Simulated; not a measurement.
**Si3N4 (P6_3/m): Ga_Si, q = 0**

One charge state (0) of a substitutional impurity in Si3N4 (P6_3/m), run in a cell of 126 host atoms with 1 Si taken out and 1 Ga put in.

Program: an electronic-structure code. Level of theory: plane-wave PAW DFT, PBEsol; relaxation and single points of a defect supercell. Results are calculated unless marked as measured.

## (1) Set-up

The cell holds 126 atoms: 53 Si, 72 N and 1 Ga. Its edges and angles: a = 13.206 Å, b = 13.206 Å, c = 8.731 Å, α = 90.0°, β = 90.0°, γ = 120.0°. It derives from Si3N4 (space group P6_3/m). Nearest the centre at fractional (0.353, 0.473, 0.583): Ga44 at 0.00 Å, N62 at 1.73 Å, N113 at 1.74 Å, N71 at 1.74 Å, N67 at 1.74 Å, Si86 at 2.91 Å, Si2 at 2.91 Å, Si56 at 3.00 Å.

Screening for the image-charge correction: ε∞ = (4.29, 4.29, 4.37), ε0 = (8.29, 8.29, 8.25), from a response run on this crystal (DFPT, PBEsol) at that run's own cell.

The cell's shortest repeat is 8.7 Å.

The total moment is held at 1 μB.

## (2) Geometry, PBEsol

Each atom starts 0.05 Å or so off its site in a random direction: a symmetric start keeps its symmetry, and would miss off-centre moves and Jahn–Teller distortions. Forces are taken at one point at (¼, ¼, ¼). The electron count is odd, so at least one spin is unpaired; this run locks the moment at 1 μB.

q0_M1.relax/input.yaml reads:

```yaml
crystal:
  lattice:
    - [11.43668588, 6.60297367, 0.0]
    - [-11.43668588, 6.60297367, 0.0]
    - [0.0, 0.0, 8.73076733]
  atoms:
    - { symbol: Si, position: [0.01950046, 0.80655545, 0.25] }
    - { symbol: Si, position: [0.3528338, 0.47322211, 0.25] }
    - { symbol: Si, position: [0.68616713, 0.13988878, 0.25] }
    - { symbol: Si, position: [0.21294502, 0.01950046, 0.08333333] }
    - { symbol: Si, position: [0.54627835, 0.68616713, 0.08333333] }
    - { symbol: Si, position: [0.87961168, 0.3528338, 0.08333333] }
    - { symbol: Si, position: [0.13988878, 0.45372165, 0.08333333] }
    - { symbol: Si, position: [0.47322211, 0.12038832, 0.08333333] }
    - { symbol: Si, position: [0.80655545, 0.78705498, 0.08333333] }
    - { symbol: Si, position: [0.19344455, 0.21294502, 0.25] }
    - { symbol: Si, position: [0.52677789, 0.87961168, 0.25] }
    - { symbol: Si, position: [0.86011122, 0.54627835, 0.25] }
    - { symbol: Si, position: [0.12038832, 0.6471662, 0.25] }
    - { symbol: Si, position: [0.45372165, 0.31383287, 0.25] }
    - { symbol: Si, position: [0.78705498, 0.98049954, 0.25] }
    - { symbol: Si, position: [0.31383287, 0.86011122, 0.08333333] }
    - { symbol: Si, position: [0.6471662, 0.52677789, 0.08333333] }
    - { symbol: Si, position: [0.98049954, 0.19344455, 0.08333333] }
    - { symbol: "N", position: [0.0, 0.66666667, 0.25] }
    - { symbol: "N", position: [0.33333333, 0.33333333, 0.25] }
    - { symbol: "N", position: [0.66666667, 0.0, 0.25] }
    - { symbol: "N", position: [0.0, 0.33333333, 0.08333333] }
    - { symbol: "N", position: [0.33333333, 0.0, 0.08333333] }
    - { symbol: "N", position: [0.66666667, 0.66666667, 0.08333333] }
    - { symbol: "N", position: [0.21345843, 0.45653274, 0.25] }
    - { symbol: "N", position: [0.54679176, 0.12319941, 0.25] }
    - { symbol: "N", position: [0.8801251, 0.78986608, 0.25] }
    - { symbol: "N", position: [0.09025902, 0.8801251, 0.08333333] }
    - { symbol: "N", position: [0.42359235, 0.54679176, 0.08333333] }
    - { symbol: "N", position: [0.75692569, 0.21345843, 0.08333333] }
    - { symbol: "N", position: [0.12319941, 0.57640765, 0.08333333] }
    - { symbol: "N", position: [0.45653274, 0.24307431, 0.08333333] }
    - { symbol: "N", position: [0.78986608, 0.90974098, 0.08333333] }
    - { symbol: "N", position: [0.21013392, 0.09025902, 0.25] }
    - { symbol: "N", position: [0.54346726, 0.75692569, 0.25] }
    - { symbol: "N", position: [0.87680059, 0.42359235, 0.25] }
    - { symbol: "N", position: [0.1198749, 0.21013392, 0.08333333] }
    - { symbol: "N", position: [0.45320824, 0.87680059, 0.08333333] }
    - { symbol: "N", position: [0.78654157, 0.54346726, 0.08333333] }
    - { symbol: "N", position: [0.24307431, 0.78654157, 0.25] }
    - { symbol: "N", position: [0.57640765, 0.45320824, 0.25] }
    - { symbol: "N", position: [0.90974098, 0.1198749, 0.25] }
    - { symbol: Si, position: [0.01950046, 0.80655545, 0.58333333] }
    - { symbol: Ga, position: [0.3528338, 0.47322211, 0.58333333] }
    - { symbol: Si, position: [0.68616713, 0.13988878, 0.58333333] }
    - { symbol: Si, position: [0.21294502, 0.01950046, 0.41666667] }
    - { symbol: Si, position: [0.54627835, 0.68616713, 0.41666667] }
    - { symbol: Si, position: [0.87961168, 0.3528338, 0.41666667] }
    - { symbol: Si, position: [0.13988878, 0.45372165, 0.41666667] }
    - { symbol: Si, position: [0.47322211, 0.12038832, 0.41666667] }
    - { symbol: Si, position: [0.80655545, 0.78705498, 0.41666667] }
    - { symbol: Si, position: [0.19344455, 0.21294502, 0.58333333] }
    - { symbol: Si, position: [0.52677789, 0.87961168, 0.58333333] }
    - { symbol: Si, position: [0.86011122, 0.54627835, 0.58333333] }
    - { symbol: Si, position: [0.12038832, 0.6471662, 0.58333333] }
    - { symbol: Si, position: [0.45372165, 0.31383287, 0.58333333] }
    - { symbol: Si, position: [0.78705498, 0.98049954, 0.58333333] }
    - { symbol: Si, position: [0.31383287, 0.86011122, 0.41666667] }
    - { symbol: Si, position: [0.6471662, 0.52677789, 0.41666667] }
    - { symbol: Si, position: [0.98049954, 0.19344455, 0.41666667] }
    - { symbol: "N", position: [0.0, 0.66666667, 0.58333333] }
    - { symbol: "N", position: [0.33333333, 0.33333333, 0.58333333] }
    - { symbol: "N", position: [0.66666667, 0.0, 0.58333333] }
    - { symbol: "N", position: [0.0, 0.33333333, 0.41666667] }
    - { symbol: "N", position: [0.33333333, 0.0, 0.41666667] }
    - { symbol: "N", position: [0.66666667, 0.66666667, 0.41666667] }
    - { symbol: "N", position: [0.21345843, 0.45653274, 0.58333333] }
    - { symbol: "N", position: [0.54679176, 0.12319941, 0.58333333] }
    - { symbol: "N", position: [0.8801251, 0.78986608, 0.58333333] }
    - { symbol: "N", position: [0.09025902, 0.8801251, 0.41666667] }
    - { symbol: "N", position: [0.42359235, 0.54679176, 0.41666667] }
    - { symbol: "N", position: [0.75692569, 0.21345843, 0.41666667] }
    - { symbol: "N", position: [0.12319941, 0.57640765, 0.41666667] }
    - { symbol: "N", position: [0.45653274, 0.24307431, 0.41666667] }
    - { symbol: "N", position: [0.78986608, 0.90974098, 0.41666667] }
    - { symbol: "N", position: [0.21013392, 0.09025902, 0.58333333] }
    - { symbol: "N", position: [0.54346726, 0.75692569, 0.58333333] }
    - { symbol: "N", position: [0.87680059, 0.42359235, 0.58333333] }
    - { symbol: "N", position: [0.1198749, 0.21013392, 0.41666667] }
    - { symbol: "N", position: [0.45320824, 0.87680059, 0.41666667] }
    - { symbol: "N", position: [0.78654157, 0.54346726, 0.41666667] }
    - { symbol: "N", position: [0.24307431, 0.78654157, 0.58333333] }
    - { symbol: "N", position: [0.57640765, 0.45320824, 0.58333333] }
    - { symbol: "N", position: [0.90974098, 0.1198749, 0.58333333] }
    - { symbol: Si, position: [0.01950046, 0.80655545, 0.91666667] }
    - { symbol: Si, position: [0.3528338, 0.47322211, 0.91666667] }
    - { symbol: Si, position: [0.68616713, 0.13988878, 0.91666667] }
    - { symbol: Si, position: [0.21294502, 0.01950046, 0.75] }
    - { symbol: Si, position: [0.54627835, 0.68616713, 0.75] }
    - { symbol: Si, position: [0.87961168, 0.3528338, 0.75] }
    - { symbol: Si, position: [0.13988878, 0.45372165, 0.75] }
    - { symbol: Si, position: [0.47322211, 0.12038832, 0.75] }
    - { symbol: Si, position: [0.80655545, 0.78705498, 0.75] }
    - { symbol: Si, position: [0.19344455, 0.21294502, 0.91666667] }
    - { symbol: Si, position: [0.52677789, 0.87961168, 0.91666667] }
    - { symbol: Si, position: [0.86011122, 0.54627835, 0.91666667] }
    - { symbol: Si, position: [0.12038832, 0.6471662, 0.91666667] }
    - { symbol: Si, position: [0.45372165, 0.31383287, 0.91666667] }
    - { symbol: Si, position: [0.78705498, 0.98049954, 0.91666667] }
    - { symbol: Si, position: [0.31383287, 0.86011122, 0.75] }
    - { symbol: Si, position: [0.6471662, 0.52677789, 0.75] }
    - { symbol: Si, position: [0.98049954, 0.19344455, 0.75] }
    - { symbol: "N", position: [0.0, 0.66666667, 0.91666667] }
    - { symbol: "N", position: [0.33333333, 0.33333333, 0.91666667] }
    - { symbol: "N", position: [0.66666667, 0.0, 0.91666667] }
    - { symbol: "N", position: [0.0, 0.33333333, 0.75] }
    - { symbol: "N", position: [0.33333333, 0.0, 0.75] }
    - { symbol: "N", position: [0.66666667, 0.66666667, 0.75] }
    - { symbol: "N", position: [0.21345843, 0.45653274, 0.91666667] }
    - { symbol: "N", position: [0.54679176, 0.12319941, 0.91666667] }
    - { symbol: "N", position: [0.8801251, 0.78986608, 0.91666667] }
    - { symbol: "N", position: [0.09025902, 0.8801251, 0.75] }
    - { symbol: "N", position: [0.42359235, 0.54679176, 0.75] }
    - { symbol: "N", position: [0.75692569, 0.21345843, 0.75] }
    - { symbol: "N", position: [0.12319941, 0.57640765, 0.75] }
    - { symbol: "N", position: [0.45653274, 0.24307431, 0.75] }
    - { symbol: "N", position: [0.78986608, 0.90974098, 0.75] }
    - { symbol: "N", position: [0.21013392, 0.09025902, 0.91666667] }
    - { symbol: "N", position: [0.54346726, 0.75692569, 0.91666667] }
    - { symbol: "N", position: [0.87680059, 0.42359235, 0.91666667] }
    - { symbol: "N", position: [0.1198749, 0.21013392, 0.75] }
    - { symbol: "N", position: [0.45320824, 0.87680059, 0.75] }
    - { symbol: "N", position: [0.78654157, 0.54346726, 0.75] }
    - { symbol: "N", position: [0.24307431, 0.78654157, 0.91666667] }
    - { symbol: "N", position: [0.57640765, 0.45320824, 0.91666667] }
    - { symbol: "N", position: [0.90974098, 0.1198749, 0.91666667] }
  host:
    repeats: [1, 1, 3]
    atoms:
      - { symbol: Si, position: [0.01950046, 0.80655545, 0.75] }
      - { symbol: Si, position: [0.3528338, 0.47322211, 0.75] }
      # ... 40 more atoms of the perfect host
basis:
  ecutwfc: 420
  xc_grid: 2
hamiltonian:
  xc: pbesol
  pseudopotentials: { kind: paw, paw: { folder: soft_1 }, xc_functional: pbe }
kpoints:
  mp_grid: { grid: [1, 1, 1], shift: [0.25, 0.25, 0.25] }
magnetization:
  spin_polarized: true
  initial_magnetization: 1
  spin_locking: { lock_magnetization: hard }
scf:
  occupations: { method: fixed }
  max_iter: 100
output:
  forces: true
  charged_corrections:
    epsilon: [4.29, 4.29, 4.37]
    static_epsilon: [8.29, 8.29, 8.25]
    defect_position: [0.352834, 0.473222, 0.583333]
relax:
  f_tol: 0.02
  max_steps: 80
  random_displacement: { amplitude: 0.05, seed: 774 }
checkpoint:
  write: "../q0_M1.relax.run"
  compress: false
  write_wavefunctions: true
  write_every: 100000
```

On the command line:

```console
> dft run input.yaml --threads 4 --pin off --max-ram 15073MiB --backend cpu --events-out ev --progress --plain --runs-dir out
```

Numbers of over 12 decimals in the logs are rounded to 6 here.

The program printed:

```text
[... repeated set-up lines and file paths are left out, and long positions are rounded to six places ...]
Engine: dft, x86_64-unknown-linux-gnu
Pseudopotentials: kind: paw
Pseudopotential: Si, paw, valence charge 4, recommended cutoff 420 eV (normal), soft_1/Si.paw
Pseudopotential: N, paw, valence charge 5, recommended cutoff 420 eV (normal), soft_1/N.paw
Pseudopotential: Ga, paw, valence charge 13, recommended cutoff 420 eV (normal), soft_1/Ga.paw
Functional definition: PBEsol
  exchange = pbesol_x
  correlation = pbesol_c
Crystal: 126 atoms, lattice volume = 1318.628 Å³
Basis set: ecut = 420 eV, 25805 PW (Γ), exchange–correlation on 180×180×120 points (8 copies of the dense FFT grid, shifted against one another)
Bands: 419, of which v1, the nominal top of the filled ones, is band 293 counted from 1 (292 counted from 0)
Symmetry: 1 space group operations
k-points: 1
Non-local potential: Si, projectors of the file, l = 0: 2, l = 1: 2, l = 2: 1
Non-local potential: N, projectors of the file, l = 0: 2, l = 1: 2, l = 2: 1
Non-local potential: Ga, projectors of the file, l = 0: 2, l = 1: 2, l = 2: 3, l = 3: 1
PAW form: soft (Blöchl's): semilocal exchange-correlation on the pseudo side does not see the compensation charge
PAW frozen core: Si, regenerated for the run's functional, and the local potential with it (the file was generated under x = pbe(κ = 0.804, μ = 0.219515), c = pbe(β = 0.066725))
PAW frozen core: N, regenerated for the run's functional, and the local potential with it (the file was generated under x = pbe(κ = 0.804, μ = 0.219515), c = pbe(β = 0.066725))
PAW frozen core: Ga, regenerated for the run's functional, and the local potential with it (the file was generated under x = pbe(κ = 0.804, μ = 0.219515), c = pbe(β = 0.066725))
PAW one-centre angular grid: Si, 110 points (default); XC on 64 Gauss nodes
PAW one-centre angular grid: N, 110 points (default); XC on 64 Gauss nodes
PAW one-centre angular grid: Ga, 590 points (default); XC on 64 Gauss nodes
Initial density: superposition of atomic densities (chi_scale 0.1, normalization cell, long waves kept (reshape's long-wave potential 0.28 eV rms))
Starting moments: Σ|m| = 1 μB on 126 of 126 sites
Initial wavefunctions: pseudopotential atomic-orbital guess
Functional: x = pbesol(κ = 0.804, μ = 0.123457), c = pbesol(β = 0.046)
SCF iter   1: F=—  HF=-64174.361014 eV  |F-HF|=—  |Δ(HF+E_count)|=         —  Δρ=7.43e-2 (↑7.43e-2 ↓7.38e-2)  dr2=3.07e2  dr2_m=7.63e-2  M=1.000 μB ∫|m|=1.015 μB  β_m=0.30  ethr=3.10e-3  ⟨swp⟩=7.0  Hψ=3318  notcnv=0  defer=242
preconditioner: auto → Resta (q_TF=auto, 2.383 Å⁻¹)  ε∞=3.5  [insulator: Δε(μ)=0.097 eV  Ē_g=15.520 eV  n_scr=282 (ndim 8)  ℏωp=24.7 eV  f_vac=0.010  ε∞_Penn≈3.5]
spin=Collinear: Resta preconditioning applied to the charge; magnetization (m = ρ↑ − ρ↓) channel mixes plain (no charge-response kernel on spin).
SCF iter   2: F=—  HF=-64100.374990 eV  |F-HF|=—  |Δ(HF+E_count)|=    7.40e1  Δρ=3.81e-2 (↑3.81e-2 ↓3.78e-2)  dr2=7.96e1  dr2_m=1.58e-2  M=1.000 μB ∫|m|=1.023 μB  β_m=0.44  ethr=3.10e-3  ⟨swp⟩=3.0  Hψ=1455  notcnv=0  defer=247
SCF iter   3: F=—  HF=-64078.115148 eV  |F-HF|=—  |Δ(HF+E_count)|=    2.23e1  Δρ=1.59e-2 (↑1.39e-2 ↓1.59e-2)  dr2=7.10e0  dr2_m=1.55e-1  M=1.000 μB ∫|m|=1.107 μB  β_m=0.63  ethr=3.10e-3  ⟨swp⟩=4.0  Hψ=1632  notcnv=0  defer=248
SCF iter   4: F=—  HF=-64077.686305 eV  |F-HF|=—  |Δ(HF+E_count)|=   4.29e-1  Δρ=9.98e-3 (↑6.14e-3 ↓9.98e-3)  dr2=4.49e0  dr2_m=9.93e-2  M=1.000 μB ∫|m|=1.140 μB  β_m=0.59  ethr=1.21e-3  ⟨swp⟩=4.5  Hψ=1259  notcnv=0  defer=248
SCF iter   5: F=—  HF=-64077.028915 eV  |F-HF|=—  |Δ(HF+E_count)|=   6.57e-1  Δρ=4.76e-3 (↑1.69e-3 ↓4.76e-3)  dr2=6.80e-1  dr2_m=5.80e-2  M=1.000 μB ∫|m|=1.104 μB  β_m=0.63  ethr=7.68e-4  ⟨swp⟩=3.5  Hψ=1016  notcnv=0  defer=248
[...]
relax step   6: F+E_penalty+E_count = -64082.43791703 eV  Δ(F+E_penalty+E_count) = -6.299e-3 eV  max|allowed force component| = 3.363e-2 eV/Å  Δτ_max = 0.0167 Å  (8 SCF iters, dr2 threshold 3.51e-6 eV, accepted)
[...]
relax step   7: F+E_penalty+E_count = -64082.43806247 eV  Δ(F+E_penalty+E_count) = -1.454e-4 eV  max|allowed force component| = 1.231e-2 eV/Å  Δτ_max = 0.0021 Å  (9 SCF iters, accepted)
NSCF: frozen V_eff on 1 k-points
[...]
SCF converged after 9 iterations
Stability checked in part: among states of this total moment the steps that led to this state did not find it unstable. No probe was made; neither looks for a lower state of another moment (fixed_total_moment; see scf.lower_state_search)
Magnetization: 1.0000 μB (293.0000 up, 292.0000 down)
Absolute magnetization: 1.0819 μB (∫|ρ↑−ρ↓|, with the PAW one-centre terms)
Spin contamination: 0.0009 ħ² per cell (⟨S²⟩ above its minimum at these occupations)
Per-site moments (μB) at R_I (Å): [(-2.849210877842098e-5, 0.713093), (-0.000180346, 0.695405), (5.677105396008497e-6, 0.712512), [... 123 left out ...]
Free energy (F): -64082.438062 eV
Harris-Foulkes:  -64082.438062 eV  (|F-HF|=3.03e-9)
Internal energy: -64082.438062 eV  (E = F + TS)
E sigma→0 (E₀):  -64082.438062 eV
Fermi energy:    7.923302 (↑ 7.904756, ↓ 7.923302) eV
--- Per-component energies (eV) ---
  E_band       = 446.460487
  E_kinetic    = 12023.355719
  E_local      = -20220.964833  (includes V_loc(G=0)·N_el)
  E_nonlocal   = 3565.747921
  E_hartree    = 7616.040326
  E_xc         = -7380.985220
  E_vxc        = -8139.966403  (∫ρ·V_xc dr)
  E_paw        = -37255.554678  (= ΣΔE_a)
  E_vpaw       = -2013.856616  (= ΣTr[D̂ρ^β])
  E_aug_tail   = 0.064357  (compensation charges beyond the density's cutoff)
  E_ewald      = -22434.700466
  E_core_change = 4.558811  (= ΣΔE_core)
  E_smearing   = -0.000000  (= −TS)
  E_closure    = 0.000000  (closes the sum)
  Σ components = -64082.438062   (vs F -64082.438062, Δ=0.00e0)
--- Forces (eV/Å), atoms counted from 1 ---
  atom   1  Si    -0.00131447     0.00098520     0.00078443
  atom   2  Si    -0.00000554    -0.00211453    -0.00135983
  [... 41 atoms left out ...]
  atom  44  Ga     0.01231216    -0.00594495     0.00508136
  [... 2 atoms left out ...]
  atom  47  Si    -0.00233442     0.00244376    -0.00103680
  [... 4 atoms left out ...]
  atom  52  Si     0.00058867     0.00539390     0.00029214
  [... 3 atoms left out ...]
  atom  56  Si    -0.00488289    -0.00688684    -0.00134593
  [... 5 atoms left out ...]
  atom  62  N      0.00176949    -0.00098715     0.00044855
  [... 4 atoms left out ...]
  atom  67  N     -0.00555193    -0.00588964    -0.00147291
  [... 3 atoms left out ...]
  atom  71  N      0.00209045    -0.00031738     0.00055972
  [... 14 atoms left out ...]
  atom  86  Si     0.00192701    -0.00185707     0.00016544
  [... 26 atoms left out ...]
  atom 113  N      0.00238979    -0.00140728    -0.00310063
  [... 13 atoms left out ...]
  max |Σ_I F_I| component: 1.64e-5 eV/Å
--- Band table (eV) ---
  k-point 0 ↑: bands = ["-9.8324", "-9.6868", "-9.6098", "-9.1975", [... 411 left out ...] "17.1948", "17.2253", "17.2351", "17.2502"]
  k-point 0 ↓: bands = ["-9.8236", "-9.6794", "-9.5940", "-9.1876", [... 411 left out ...] "17.2014", "17.2303", "17.2406", "17.2551"]
--- Relaxed structure (7 steps of the walk, 7 accepted, 0 SCFs on fresh bases) ---
  F+E_penalty+E_count = -64082.43806247 eV   max|allowed force component| = 1.231e-2 eV/Å
  atoms:
    - { symbol: Si, position: [0.019286, 0.806238, 0.249020] }
    - { symbol: Si, position: [0.352992, 0.475798, 0.248810] }
    [... 41 atoms left out ...]
    - { symbol: Ga, position: [0.355282, 0.475714, 0.582943] }
    [... 2 atoms left out ...]
    - { symbol: Si, position: [0.548584, 0.688270, 0.413866] }
    [... 4 atoms left out ...]
    - { symbol: Si, position: [0.191199, 0.208467, 0.583017] }
    [... 3 atoms left out ...]
    - { symbol: Si, position: [0.455359, 0.311871, 0.583379] }
    [... 5 atoms left out ...]
    - { symbol: N, position: [0.331709, 0.322511, 0.583068] }
    [... 4 atoms left out ...]
    - { symbol: N, position: [0.203526, 0.453614, 0.583023] }
    [... 3 atoms left out ...]
    - { symbol: N, position: [0.430014, 0.552158, 0.403171] }
    [... 14 atoms left out ...]
    - { symbol: Si, position: [0.352943, 0.475788, 0.916990] }
    [... 26 atoms left out ...]
    - { symbol: N, position: [0.429975, 0.552175, 0.762681] }
    [... 13 atoms left out ...]
```

It took 6.1 min on 4 threads of Intel Xeon Platinum 8259CL at 2.50GHz (Skylake/Cascade Lake), shared host; peak memory 5.7 GiB.

Step by step:

```csv
step,energy less that of the first step (eV),largest force component (eV/Å)
1,0.0000,4.3038
2,-3.5869,2.1433
3,-5.3502,0.3428
4,-5.3967,0.1456
5,-5.4006,0.1396
6,-5.4069,0.0336
7,-5.4071,0.0123
```

The atoms that moved most (Å, from the sites as typed, ahead of the random displacement, the mean shift of all atoms taken out):

```csv
atom,dx,dy,dz,length
N71,0.013,0.079,-0.116,0.141
N113,0.012,0.079,0.113,0.139
N62,0.106,-0.081,0.000,0.133
N67,-0.079,-0.083,0.000,0.115
N76,0.013,-0.064,-0.001,0.065
N119,0.006,0.063,0.012,0.065
N35,0.006,0.062,-0.016,0.065
Si52,0.026,-0.043,-0.001,0.050
```

The largest force component ends at 0.0123 eV/Å, within the tolerance of 0.02 eV/Å. The energy fell by 5.41 eV, counted from the randomly displaced start.

Neighbours of Ga44 at the end:

```csv
atom,distance (Å)
N113,1.860
N71,1.860
N67,1.875
N62,1.887
Si86,2.917
Si2,2.917
Si56,3.048
Si89,3.066
Si47,3.067
N83,3.075
Si52,3.083
Si49,3.102
Si91,3.103
```

(Part 1 of 2 ends here.)

[Logs are printed without paths, hosts, clocks, repeated set-up lines and the standing remarks that a program may print on its own settings, such as how far it seeks lower states.]

[Hosts, paths, dates, database ids (printed as entryN), source tags and the programs' standing remarks are cut or masked in the printed files.]

[A defect's name tells the site on which it was built; relaxed atoms can leave that site.]

[For some hosts the program warned that the k-mesh of the response run may be too coarse for force constants and the static dielectric constant; such warnings are not shown here.]
